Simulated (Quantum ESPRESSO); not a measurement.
**MnAs: magnetism against biaxial strain**

Aim: follow moments and order energies of MnAs with biaxial strain.

Program: Quantum ESPRESSO 7.5. Level of theory: PBE; plane waves with GBRV 1.5 PBE potentials, no spin-orbit coupling. Results are calculated unless marked as measured.

Report form: the programs' logs are mostly left out.

The database entry behind the starting cell differs from later determinations by our own check (0.1 to 0.3 % short, probably kX units), so it need not match the best structure at ambient conditions.

## 1. Starting point

The structure is hexagonal, space group P6_3/mmc (No. 194). The conventional cell has a = 3.710 Å, b = 3.710 Å, c = 5.691 Å, α = 90.00°, β = 90.00°, γ = 120.00°. Nearest to Mn lie 6 As at 2.57 Å and 2 Mn at 2.85 Å. As has 6 Mn at 2.57 Å nearest. Farther neighbours are not listed.

The cell comes from the Crystallography Open Database.

## 2. Biaxial 0.96, ferro ++

Lengths in the Cartesian xy plane scale by the factor; z is kept. Atoms keep their fractional places. Seeded atoms are those given a starting moment.

File pw.in:

```
&CONTROL
  calculation = 'scf'
  prefix = 'pwscf'
  outdir = './tmp'
  pseudo_dir = './pseudo'
  disk_io = 'nowf'
  tprnfor = .true.
  tstress = .true.
/
&SYSTEM
  ibrav = 0
  celldm(1) = 8
  nat = 4
  ntyp = 2
  ecutwfc = 40
  ecutrho = 280
  nbnd = 32
  occupations = 'smearing'
  smearing = 'fd'
  degauss = 0.00367493
  nspin = 2
  starting_magnetization(1) = 0.2333
  starting_magnetization(2) = 0
/
&ELECTRONS
  conv_thr = 8d-09
  electron_maxstep = 150
  mixing_beta = 0.3
/
ATOMIC_SPECIES
Mn     54.9380 mn_pbe_v1.5.uspp.F.UPF
As     74.9216 as_pbe_v1.uspp.F.UPF
CELL_PARAMETERS alat
   0.8413060706834    0.0000000000000    0.0000000000000
  -0.4206530353417    0.7285924295608    0.0000000000000
   0.0000000000000    0.0000000000000    1.3443039219057
ATOMIC_POSITIONS crystal
Mn      0.0000000000    0.0000000000    0.0000000000
Mn      0.0000000000    0.0000000000    0.5000000000
As      0.3333333333    0.6666666667    0.2500000000
As      0.6666666667    0.3333333333    0.7500000000
K_POINTS automatic
8 8 8 0 0 0
```

The run is started by

```bash
$ OMP_NUM_THREADS=1 mpirun -n 2 pw.x -nk 2 -in pw.in > pw.out
```

Elapsed: 61 s, on 2 MPI ranks of Intel Xeon Platinum 8375C at 2.90GHz (Ice Lake), shared host; peak memory 0.34 GiB.

Spin moment in the atom's sphere by atom:

| atom | spin moment in the atom's sphere (μB) |
| --- | --- |
| Mn1 | 2.77 |
| Mn2 | 2.77 |
| As3 | -0.11 |
| As4 | -0.11 |

This step gave:

* smearing term TS: 0.02535 eV
* pressure: 1.459 GPa
* magnetization: 5.488 μB
* absolute magnetization: 6.206 μB
* final state: ferromagnetic

## 3. Biaxial 0.96, antiferro +-

Changes to pw.in since step 2:

```diff
@@ -13,6 +13,6 @@
   nat = 4
-  ntyp = 2
+  ntyp = 3
   ecutwfc = 40
   ecutrho = 280
-  nbnd = 32
+  nbnd = 28
   occupations = 'smearing'
@@ -22,3 +22,4 @@
   starting_magnetization(1) = 0.2333
-  starting_magnetization(2) = 0
+  starting_magnetization(2) = -0.2333
+  starting_magnetization(3) = 0
 /
@@ -30,3 +31,4 @@
 ATOMIC_SPECIES
-Mn     54.9380 mn_pbe_v1.5.uspp.F.UPF
+Mn1    54.9380 mn_pbe_v1.5.uspp.F.UPF
+Mn2    54.9380 mn_pbe_v1.5.uspp.F.UPF
 As     74.9216 as_pbe_v1.uspp.F.UPF
@@ -37,4 +39,4 @@
 ATOMIC_POSITIONS crystal
-Mn      0.0000000000    0.0000000000    0.0000000000
-Mn      0.0000000000    0.0000000000    0.5000000000
+Mn1     0.0000000000    0.0000000000    0.0000000000
+Mn2     0.0000000000    0.0000000000    0.5000000000
 As      0.3333333333    0.6666666667    0.2500000000
```

Run time: 91 s. Hardware: 2 MPI ranks; peak memory 0.33 GiB.

Spin moment in the atom's sphere by atom:

| atom | spin moment in the atom's sphere (μB) |
| --- | --- |
| Mn1 | 2.65 |
| Mn2 | -2.65 |
| As3 | 0.00 |
| As4 | 0.00 |

Numbers from this step:

| Quantity | Value |
| --- | --- |
| smearing term TS | 0.02594 eV |
| pressure | -0.0533 GPa |
| magnetization | 0 μB |
| absolute magnetization | 5.843 μB |
| final state | antiferromagnetic |

## 4. Biaxial 0.96, no spin polarisation

Changes to pw.in since step 3:

```diff
@@ -13,3 +13,3 @@
   nat = 4
-  ntyp = 3
+  ntyp = 2
   ecutwfc = 40
@@ -20,6 +20,2 @@
   degauss = 0.00367493
-  nspin = 2
-  starting_magnetization(1) = 0.2333
-  starting_magnetization(2) = -0.2333
-  starting_magnetization(3) = 0
 /
@@ -31,4 +27,3 @@
 ATOMIC_SPECIES
-Mn1    54.9380 mn_pbe_v1.5.uspp.F.UPF
-Mn2    54.9380 mn_pbe_v1.5.uspp.F.UPF
+Mn     54.9380 mn_pbe_v1.5.uspp.F.UPF
 As     74.9216 as_pbe_v1.uspp.F.UPF
@@ -39,4 +34,4 @@
 ATOMIC_POSITIONS crystal
-Mn1     0.0000000000    0.0000000000    0.0000000000
-Mn2     0.0000000000    0.0000000000    0.5000000000
+Mn      0.0000000000    0.0000000000    0.0000000000
+Mn      0.0000000000    0.0000000000    0.5000000000
 As      0.3333333333    0.6666666667    0.2500000000
```

Elapsed: 33 s, on 2 MPI ranks; peak memory 0.27 GiB; 66 s of CPU time.

This step gave:

```
smearing term TS : 0.07495 eV
pressure         : -12.65 GPa
final state      : non-magnetic (no spin polarisation)
```

## 5. Biaxial 1.04, ferro ++

Changes to pw.in since step 4:

```diff
@@ -16,3 +16,3 @@
   ecutrho = 280
-  nbnd = 28
+  nbnd = 32
   occupations = 'smearing'
@@ -20,2 +20,5 @@
   degauss = 0.00367493
+  nspin = 2
+  starting_magnetization(1) = 0.2333
+  starting_magnetization(2) = 0
 /
@@ -30,4 +33,4 @@
 CELL_PARAMETERS alat
-   0.8413060706834    0.0000000000000    0.0000000000000
-  -0.4206530353417    0.7285924295608    0.0000000000000
+   0.9114149099070    0.0000000000000    0.0000000000000
+  -0.4557074549535    0.7893084653575    0.0000000000000
    0.0000000000000    0.0000000000000    1.3443039219057
```

It took 83 s on 2 MPI ranks; peak memory 0.38 GiB.

Read from the output:

```
smearing term TS       : 0.01990 eV
pressure               : -6.940 GPa
magnetization          : 6.801 μB
absolute magnetization : 7.684 μB
final state            : ferromagnetic
largest moment         : 3.446 μB
```

## 6. The series

The runs not shown differ from these in the moved quantity alone.

States, by row:

| biaxial | ferro ++ | antiferro +- | no spin polarisation |
| --- | --- | --- | --- |
| 0.96 | ferromagnetic | antiferromagnetic | non-magnetic |
| 0.98 | ferromagnetic | antiferromagnetic | non-magnetic |
| 1 | ferromagnetic | antiferromagnetic | non-magnetic |
| 1.02 | ferromagnetic | antiferromagnetic | non-magnetic |
| 1.04 | ferromagnetic | antiferromagnetic | non-magnetic |

Largest site moment against biaxial:

| biaxial (factor) | ferro ++ (μB) | antiferro +- (μB) |
| --- | --- | --- |
| 0.9600 | 2.77 | 2.65 |
| 0.9800 | 2.98 | 2.84 |
| 1.0000 | 3.17 | 3.03 |
| 1.0200 | 3.32 | 3.19 |
| 1.0400 | 3.45 | 3.33 |

The energy less that of the parallel start by biaxial; values in meV a seeded atom:

| biaxial (factor) | antiferro +- | no spin polarisation |
| --- | --- | --- |
| 0.9600 | 16.1 | 556 |
| 0.9800 | 45.6 | 686 |
| 1.0000 | 73.4 | 819 |
| 1.0200 | 98.4 | 953 |
| 1.0400 | 118 | 1081 |

Energy over the lowest against biaxial; values in meV an atom:

| biaxial (factor) | ferro ++ | antiferro +- | no spin polarisation |
| --- | --- | --- | --- |
| 0.9600 | 7.37 | 15.4 | 285 |
| 0.9800 | 0 | 22.8 | 343 |
| 1.0000 | 3.87 | 40.6 | 413 |
| 1.0200 | 17.8 | 67.0 | 494 |
| 1.0400 | 43.2 | 102 | 583 |

## 7. What came out

```yaml
moment_parallel_start: 2.77 to 3.45 μB
states_met_from_these_starts: antiferromagnetic and ferromagnetic
```

In words: The moment of the parallel start goes from 2.77 μB at 0.96 to 3.45 μB at 1.04. The net moment of the cell goes from 5.49 to 6.80 μB. The radius of the spheres follows the nearest distance, so part of the change of the site moments is the spheres'. The largest moment of the start antiferro +- lies between 2.65 and 3.33 μB. The start antiferro +- lies over the parallel one at every finished point, by 16.1 to 118 meV a seeded atom.

[Logs and program files are shortened in this print: banners, set-up blocks, solver, clock and traceback lines can be left out without a mark of their own.]

[Logs are printed without paths, hosts, clocks, repeated set-up lines and the standing remarks that a program may print on its own settings, such as how far it seeks lower states.]

[Hosts, paths, dates, database ids (printed as entryN), source tags and the programs' standing remarks are cut or masked in the printed files.]

[Where a cell is said to come from a database of computed structures, the database is the Materials Project.]
